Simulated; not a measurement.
## GaP (P6_3mc): band gap by G0W0 on r2SCAN

Aim: the quasiparticle gap of GaP (P6_3mc), starting from r2SCAN.

Method: r2SCAN, then G0W0 on it, plane waves, PAW.

## Step 1: The starting structure

The structure is hexagonal, space group P6_3mc (No. 186). The conventional cell has a = 3.842 Å, b = 3.842 Å, c = 6.333 Å, α = 90.00°, β = 90.00°, γ = 120.00°. Nearest to Ga lie 4 P at 2.36 to 2.37 Å. Nearest to P lie 4 Ga at 2.36 to 2.37 Å. Farther neighbours are not listed.

The cell and positions are those that the Materials Project relaxed with its own functionals (PBE, PBE+U or r2SCAN), kept fixed. This is not the form that GaP usually takes at ambient conditions.

The logs state that the PAW files were generated under PBE.

## Step 2: The r2SCAN band structure

Levels along a band path and on the mesh show where this functional puts the band edges.

This step: DFT, r2SCAN, plane waves, PAW; PAW set soft_1.

input.yaml reads:

```yaml
crystal:
  lattice:
    - [3.8417188846, 0.0, 0.0]
    - [-1.9208594423, 3.3270261483, 0.0]
    - [0.0, 0.0, 6.33293273]
  atoms:
    - { symbol: Ga, position: [0.66666667, 0.33333333, 0.50005449] }
    - { symbol: Ga, position: [0.33333333, 0.66666667, 5.449e-05] }
    - { symbol: P, position: [0.66666667, 0.33333333, 0.87394551] }
    - { symbol: P, position: [0.33333333, 0.66666667, 0.37394551] }
kpoints:
  mp_grid: { grid: [12, 12, 4] }
  band_path:
    path:
      - [[0.0, 0.0, 0.0], [0.5, 0.0, 0.0], [0.33333333, 0.33333333, 0.0], [0.0, 0.0, 0.0], [0.0, 0.0, 0.5], [0.5, 0.0, 0.5], [0.33333333, 0.33333333, 0.5], [0.0, 0.0, 0.5]]
      - [[0.5, 0.0, 0.5], [0.5, 0.0, 0.0]]
      - [[0.33333333, 0.33333333, 0.5], [0.33333333, 0.33333333, 0.0]]
    npoints: 10
hamiltonian:
  xc: r2scan
  pseudopotentials: { kind: paw, paw: { folder: soft_1 } }
scf:
  occupations: { method: fermi_dirac, width: 0.02 }
  n_extra_bands: 5
output:
  eigenvalues: true
  write_density: true
  write_potential: true
  elf: true
  volumetric_format: npy
```

On the command line:

```bash
$ dft run input.yaml --threads 3 --pin off --max-ram 92160MiB --backend cuda --events-out ev --progress --plain --runs-dir out --devices 1 --max-vram 13GiB
```

Numbers of over 12 decimals in the logs are rounded to 6 here.

The log of the run:

```text
scf.n_extra_bands = 5 over 18 filled bands (N_el = 36.0): the run solves 23 bands
GPUs: using 1 of 1 available (devices: 1).
Engine: dft, x86_64-unknown-linux-gnu
Pseudopotentials: kind: paw
Pseudopotential: Ga, paw, valence charge 13, recommended cutoff 500 eV (meta_gga), soft_1/Ga.paw
Pseudopotential: P, paw, valence charge 5, recommended cutoff 500 eV (meta_gga), soft_1/P.paw
Functional definition: r2SCAN
  parameter k0 = 0.174
  parameter k1 = 0.065
  parameter a1 = 4.9479
  exchange = r2scan_x(k0 = k0, k1 = k1, a1 = a1)
  correlation = r2scan_c
device memory: the entry about to start is reckoned to put 3.1 GiB on a device that reports 49.4 GiB free (of which the cap on the GPU budget leaves the run 13.0 GiB)
GPU FFT provider: cuFFT
GPU libraries: cuBLAS 13.8.2, cuFFT 12.4.0, cuSOLVER 12.3.4
Crystal: 4 atoms, lattice volume = 80.944 Å³
Basis set: ecut = 500 eV, 2033 PW (Γ), exchange–correlation on 120×120×192 points (64 copies of the dense FFT grid, shifted against one another)
Bands: 23, of which v1, the nominal top of the filled ones, is band 18 counted from 1 (17 counted from 0)
Symmetry: 12 space group operations
Space group: P63mc (ITA 186), of the structure as read, at distance tolerance 4.3e-5 Å
k-points: 57 of 576 (time reversal used)
Non-local potential: Ga, projectors of the file, l = 0: 2, l = 1: 2, l = 2: 3, l = 3: 1
Non-local potential: P, projectors of the file, l = 0: 2, l = 1: 2, l = 2: 1
PAW form: soft (Blöchl's): semilocal exchange-correlation on the pseudo side does not see the compensation charge
PAW frozen core: Ga, regenerated for the run's functional (the file was generated under x = pbe(κ = 0.804, μ = 0.219515), c = pbe(β = 0.066725))
PAW frozen core: P, regenerated for the run's functional (the file was generated under x = pbe(κ = 0.804, μ = 0.219515), c = pbe(β = 0.066725))
PAW one-centre angular grid: Ga, 590 points (default); XC on 160 Gauss nodes
PAW one-centre angular grid: P, 302 points (default); XC on 160 Gauss nodes
Initial density: superposition of atomic densities (chi_scale 0.1, normalization cell, long waves kept (reshape's long-wave potential 0.00 eV rms))
Initial wavefunctions: pseudopotential atomic-orbital guess
GPU buffer pool allocated for 43200 grid points (all kernels)
GPU transforms: local potential and band sums: pruned to the plane-wave sphere, on 30×30×48
Functional: x = r2scan, c = r2scan; τ floored in thin density (d = 2e-4 eV/Å³)
SCF iter   1: F=—  HF=-9100.941589 eV  |F-HF|=—  |Δ(HF+E_count)|=         —  Δρ=5.02e-2  dr2=1.35e0  dr2_τ=3.44e-2  ethr=3.10e-3  ⟨swp⟩=7.4  Hψ=7191  notcnv=0
preconditioner: auto → Resta (q_TF=auto, 2.384 Å⁻¹)  ε∞=3.7  [insulator: Δε(μ)=1.815 eV  Ē_g=14.964 eV  σ=0.020 eV  W_gap=1.00  n_scr=22 (ndim 8)  ℏωp=24.8 eV  f_vac=0.000  D(μ)=0.00/eV (n_scr^D=0)  ε∞_Penn≈3.7]
SCF iter   2: F=—  HF=-9100.910768 eV  |F-HF|=—  |Δ(HF+E_count)|=   3.08e-2  Δρ=2.83e-2  dr2=4.34e-1  dr2_τ=2.32e-3  ethr=3.10e-3  ⟨swp⟩=2.0  Hψ=1995  notcnv=0  defer=57
SCF iter   3: F=—  HF=-9100.944850 eV  |F-HF|=—  |Δ(HF+E_count)|=   3.41e-2  Δρ=3.40e-3  dr2=1.36e-2  dr2_τ=3.09e-4  ethr=1.20e-3  ⟨swp⟩=2.6  Hψ=1817  notcnv=0  defer=57
SCF iter   4: F=—  HF=-9100.945131 eV  |F-HF|=—  |Δ(HF+E_count)|=   2.81e-4  Δρ=2.34e-3  dr2=2.39e-3  dr2_τ=2.48e-5  ethr=3.77e-5  ⟨swp⟩=3.0  Hψ=2655  notcnv=0  defer=57
SCF iter   5: F=—  HF=-9100.944141 eV  |F-HF|=—  |Δ(HF+E_count)|=   9.90e-4  Δρ=6.63e-4  dr2=4.19e-4  dr2_τ=7.40e-6  ethr=6.64e-6  ⟨swp⟩=2.0  Hψ=2508  notcnv=0  defer=57
SCF iter   6: F=—  HF=-9100.944159 eV  |F-HF|=—  |Δ(HF+E_count)|=   1.73e-5  Δρ=1.47e-4  dr2=2.91e-5  dr2_τ=1.97e-7  ethr=1.16e-6  ⟨swp⟩=2.0  Hψ=2214  notcnv=0  defer=57
SCF iter   7: F=—  HF=-9100.944265 eV  |F-HF|=—  |Δ(HF+E_count)|=   1.06e-4  Δρ=3.22e-5  dr2=9.20e-7  dr2_τ=8.85e-9  ethr=8.09e-8  ⟨swp⟩=2.0  Hψ=2305  notcnv=0  defer=57
SCF iter   8: F=-9100.944265 eV  HF=-9100.944265 eV  |F-HF|=3.62e-9  |Δ(HF+E_count)|=   4.51e-7  Δρ=5.88e-6  dr2=1.80e-8  dr2_τ=1.99e-10  ethr=2.78e-10  ⟨swp⟩=9.2  Hψ=5256  notcnv=0
SCF 1 converged in 8 iterations: F = -9100.944265 eV  dr2 = 1.80e-8
  greatest PAW one-centre occupation: 0.993 electrons in one spin orbital (limit 2), on the Ga atom at site 0 (counted from 0), in its partial waves of l = 2
device memory: the entry about to start is reckoned to put 3.4 GiB on a device that reports 48.8 GiB free (of which the cap on the GPU budget leaves the run 13.0 GiB)
NSCF: frozen V_eff on 93 k-points, pencils in batches of 32, up to order 104
SCF converged after 8 iterations
Free energy (F): -9100.944265 eV
Harris-Foulkes:  -9100.944265 eV  (|F-HF|=3.62e-9)
Internal energy: -9100.944265 eV  (E = F + TS)
E sigma→0 (E₀):  -9100.944265 eV
Fermi energy:    7.863897 eV
--- Per-component energies (eV) ---
  E_band       = -135.532284
  E_kinetic    = 360.244345
  E_local      = -3360.197982  (includes V_loc(G=0)·N_el)
  E_nonlocal   = -117.950287
  E_hartree    = 2039.197028
  E_xc         = -251.457731
  E_vxc        = -246.248917  (∫ρ·V_xc dr)
  E_paw        = -5146.355529  (= ΣΔE_a)
  E_vpaw       = -861.553299  (= ΣTr[D̂ρ^β])
  E_aug_tail   = 0.000064  (compensation charges beyond the density's cutoff)
  E_vtau       = 11.778313  (kinetic-family band-sum trace: ∫τ·v_τ [+ j·A + Jᵃ·Aᵃ] dr)
  E_ewald      = -2622.936358
  E_core_change = -1.487815  (= ΣΔE_core)
  E_smearing   = -0.000000  (= −TS)
  E_closure    = -0.000000  (closes the sum)
  Σ components = -9100.944265   (vs F -9100.944265, Δ=0.00e0)
--- Band table (eV; the first three rows and the last of 57) ---
  k-point 0: bands = [... 14 lower, 5.6886, 6.7993, 6.9906, 6.9906, 8.7295, 9.3706, 10.9123, 10.9123, ... 1 higher]
  k-point 1: bands = [... 14 lower, 5.8426, 5.8426, 6.7495, 6.7495, 8.9368, 10.1671, 11.1337, 11.1337, ... 1 higher]
  k-point 2: bands = [... 14 lower, 6.2551, 6.2551, 6.2551, 6.2551, 9.5277, 9.5277, 11.7148, 11.7148, ... 1 higher]
  k-point 56: bands = [... 14 lower, 2.8822, 2.8822, 5.1598, 5.1598, 9.8099, 9.8099, 12.1217, 12.1217, ... 1 higher]
```

Elapsed: 9.8 s, on 1 × NVIDIA H100 80GB HBM3 (shared by 6 runs) with 3 threads of AMD EPYC 7R13 (Zen 3), shared host; peak memory 1 GiB.

Reading the cycles: dr2 is the Hartree energy of the density residual (eV), the measure of convergence; HF is the Harris–Foulkes estimate of the energy, which meets the free energy F at convergence.

Numbers from this step:

| Item | Value |
| --- | --- |
| filled bands | 18 |
| gap | 1.739 eV |
| valence top at | Γ |
| conduction bottom at | Γ |
| least direct gap | 1.739 eV |

Over mesh and path the gap is 1.739 eV, direct, at k = Γ.

The electronic bands at the labelled points (eV, zero at the top of the highest nominally filled band):

```
    point  band 15  band 16  band 17  band 18  band 19  band 20  band 21  band 22
        Γ    -1.30    -0.19     0.00     0.00     1.74     2.38     3.92     3.92
  halfway    -3.19    -2.23    -1.08    -0.70     2.29     3.49     4.63     4.91
        M    -4.35    -2.88    -2.55    -1.27     1.78     3.26     4.08     4.94
  halfway    -4.38    -3.59    -2.68    -2.26     3.04     3.49     4.58     5.80
        K    -4.86    -3.24    -3.24    -2.99     2.43     5.43     5.43     7.21
  halfway    -3.71    -2.93    -1.34    -1.25     3.56     3.64     4.45     4.57
        Γ    -1.30    -0.19     0.00     0.00     1.74     2.38     3.92     3.92
  halfway    -1.15    -1.15    -0.24    -0.24     1.95     3.18     4.14     4.14
        A    -0.74    -0.74    -0.74    -0.74     2.54     2.54     4.72     4.72
  halfway    -2.54    -2.54    -1.59    -1.59     2.75     2.75     4.81     4.81
        L    -2.27    -2.27    -2.20    -2.20     1.98     1.98     3.34     3.34
  halfway    -3.38    -3.38    -1.95    -1.95     2.63     2.63     4.44     4.44
        H    -4.11    -4.11    -1.83    -1.83     2.82     2.82     5.13     5.13
  halfway    -2.48    -2.48    -2.25    -2.25     3.50     3.50     4.80     4.80
        A    -0.74    -0.74    -0.74    -0.74     2.54     2.54     4.72     4.72
jump to L    -2.27    -2.27    -2.20    -2.20     1.98     1.98     3.34     3.34
  halfway    -3.61    -2.69    -2.05    -1.58     1.97     2.10     4.08     4.78
        M    -4.35    -2.88    -2.55    -1.27     1.78     3.26     4.08     4.94
jump to H    -4.11    -4.11    -1.83    -1.83     2.82     2.82     5.13     5.13
  halfway    -4.66    -3.38    -2.57    -2.57     3.23     4.01     4.01     6.82
        K    -4.86    -3.24    -3.24    -2.99     2.43     5.43     5.43     7.21
```

Electrostatic potential energy in the ac plane at fractional y = 0.333, with atoms of Ga and P within 0.2 Å of it. With pseudopotentials it is smooth inside the atoms' cores, unlike the true potential.

Ten even steps from '0' (-40 eV) to '9' (26 eV), each cell a mean:
```
76666664101356
77677652000146
77777651000036
77777651000146
77777763101356
77777776544567
77777776666677
77777776656677
77777765566567
77777656898656
77777657999856
77777658999966
77777656999756
76667665676566
76667776555667
77777777666777
77777777777777
77777777777777
77777777777777
77777777777777
77777777777777
76667777666777
76666776545667
```
Columns run along a (3.8 Å; values clipped at the 3rd and 97th percentile), rows up along c (6.3 Å). Atoms in or near the plane, at fractional coordinates: Ga at (0.67, 0.50), P at (0.67, 0.87).

Valence density in the ac plane at fractional y = 0.333, with atoms of Ga and P within 0.2 Å of it. It is the smooth field of the valence electrons, not physical close to the nuclei.

Values in e/Å³, 23 rows by 14 columns, each cell a mean:
```
 0  0  0  0  0  0  0  1  1  1  1  1  1  0
 0  0  0  0  0  0  1  1  1  0  0  1  1  0
 0  0  0  0  0  0  1  1  0  0  0  1  1  0
 0  0  0  0  0  0  0  1  0  0  0  1  1  0
 0  0  0  0  0  0  0  1  1  1  1  1  0  0
 0  0  0  0  0  0  0  0  1  1  1  1  0  0
 0  0  0  0  0  0  0  0  0  1  1  0  0  0
 0  0  0  0  0  0  0  0  0  1  1  0  0  0
 0  0  0  0  0  0  0  0  1  1  1  1  0  0
 0  0  0  0  0  0  0  1  3  6  4  1  0  0
 0  0  0  0  0  0  0  2 12 29 20  5  1  0
 0  0  0  0  0  0  1  3 14 34 23  5  1  0
 0  0  0  0  0  0  0  1  5 12  9  2  1  0
 0  0  0  0  0  0  0  1  1  1  1  1  0  0
 0  0  0  0  0  0  0  0  0  0  0  0  0  0
 0  0  0  0  0  0  0  0  0  0  0  0  0  0
 0  0  0  0  0  0  0  0  0  0  0  0  0  0
 0  0  0  0  0  0  0  0  0  0  0  0  0  0
 0  0  0  0  0  0  0  0  0  0  0  0  0  0
 0  0  0  0  0  0  0  0  0  0  0  0  0  0
 0  0  0  0  0  0  0  0  0  0  0  0  0  0
 0  0  0  0  0  0  0  0  0  0  0  0  0  0
 0  0  0  0  0  0  0  0  0  0  0  0  0  0
```
Columns run along a (3.8 Å), rows up along c (6.3 Å). Atoms in or near the plane, at fractional coordinates: Ga at (0.67, 0.50), P at (0.67, 0.87).

(Continued in part 2 of 2.)

[Paths, hosts, dates, memory and timing lines, banners, echoed tables and standing remarks are left out of the program output.]

[Logs are printed without paths, hosts, clocks, repeated set-up lines and the standing remarks that a program may print on its own settings, such as how far it seeks lower states.]

[Runs of the session that timed out or met a known fault of the program may be left out.]

[Cells called generated may have been cut or substituted from an entry of the Crystallography Open Database or the Materials Project.]

[Hosts, paths, dates, database ids (printed as entryN), source tags and the programs' standing remarks are cut or masked in the printed files.]

[Where an RPA ε∞ is given, it is that of the G0W0 mesh and is not shown converged in it. Names of k-points follow the symmetry that the program found, which can be lower than the space group named. Band edges on a path are those of the sampled points; other points can move an edge, and change direct to indirect where valleys lie close.]

[Hybrid gaps are those of their k-mesh and are not shown converged in it.]
